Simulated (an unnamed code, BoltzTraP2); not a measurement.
## Band extrema and thermoelectric coefficients of InSe: cost of one run

unnamed code; DFT PBEsol, scalar-relativistic, plane waves, PAW. The cell holds 4 atoms.

The input, input.yaml:

```yaml
crystal:
  lattice:
    - [5.8799386208, -2.0602724163, 0.0012675672]
    - [5.8799386208, 2.0602724163, 0.0012675672]
    - [-1.6017615677, 0.0, 4.2207457206]
  atoms:
    - { symbol: In, position: [0.8839907681, 0.8839907681, 0.0172293562] }
    - { symbol: In, position: [0.1160092319, 0.1160092319, 0.9827706438] }
    - { symbol: Se, position: [0.6518920497, 0.6518920497, 0.6356450083] }
    - { symbol: Se, position: [0.3481079503, 0.3481079503, 0.3643549917] }
kpoints:
  mp_grid: { grid: [8, 8, 6] }
hamiltonian:
  xc: pbesol
scf:
  occupations: { method: gaussian, width: 0.02 }
output:
  forces: true
  stress: true
  eigenvalues: true
relax:
  adjacent_minimum: "off"
  f_tol: 0.005
  max_steps: 80
  cell: { stress_tol: 0.05 }
```

The run is started by

```console
$ dft run input.yaml --threads 2 --pin off --max-ram 5120MiB --backend cpu --events-out ev --progress --plain --runs-dir out
```

The cutoff in use is 420 eV. For reference, a run of the same kind (4 atoms, 68 k-points, 35 bands and 2,011 plane waves; 30 SCF cycles) took 24 s and 0.57 GiB on the same hardware.

What time and memory should one allow on 2 threads of Intel Xeon Platinum 8488C (Sapphire Rapids), shared host?

A cutoff of 420 eV is a sphere of radius 10.5 Å⁻¹, so a cell of 102 Å³ holds about V·G³/6π² = 1,999 plane waves. At two electrons a band, the 58 electrons need 29 bands, and 6 more are carried. Symmetry cuts the 8×8×6 mesh from 384 to 114 points. The run has 114 k-points, 35 bands and 2,029 plane waves. Taking the work of a cycle as k-points × spins × bands × plane waves, that is 1.7 times the reference, or 41 s at the reference's 30 cycles. The run needed 53 SCF cycles over 9 ionic steps, which makes it about 72 s. One copy of the wavefunctions takes 0.12 GiB at 16 bytes a coefficient, against 0.071 GiB in the reference; grids, projectors and work arrays come on top. Measured: about 68 s, with a peak of 0.7 GiB. The estimate holds within 25 %.

[Launcher and loader lines and one remark on files are left out of these logs.]

[Logs are printed without paths, hosts, clocks, repeated set-up lines and the standing remarks that a program may print on its own settings, such as how far it seeks lower states.]

[Hosts, paths, dates, database ids (printed as entryN), source tags and the programs' standing remarks are cut or masked in the printed files.]
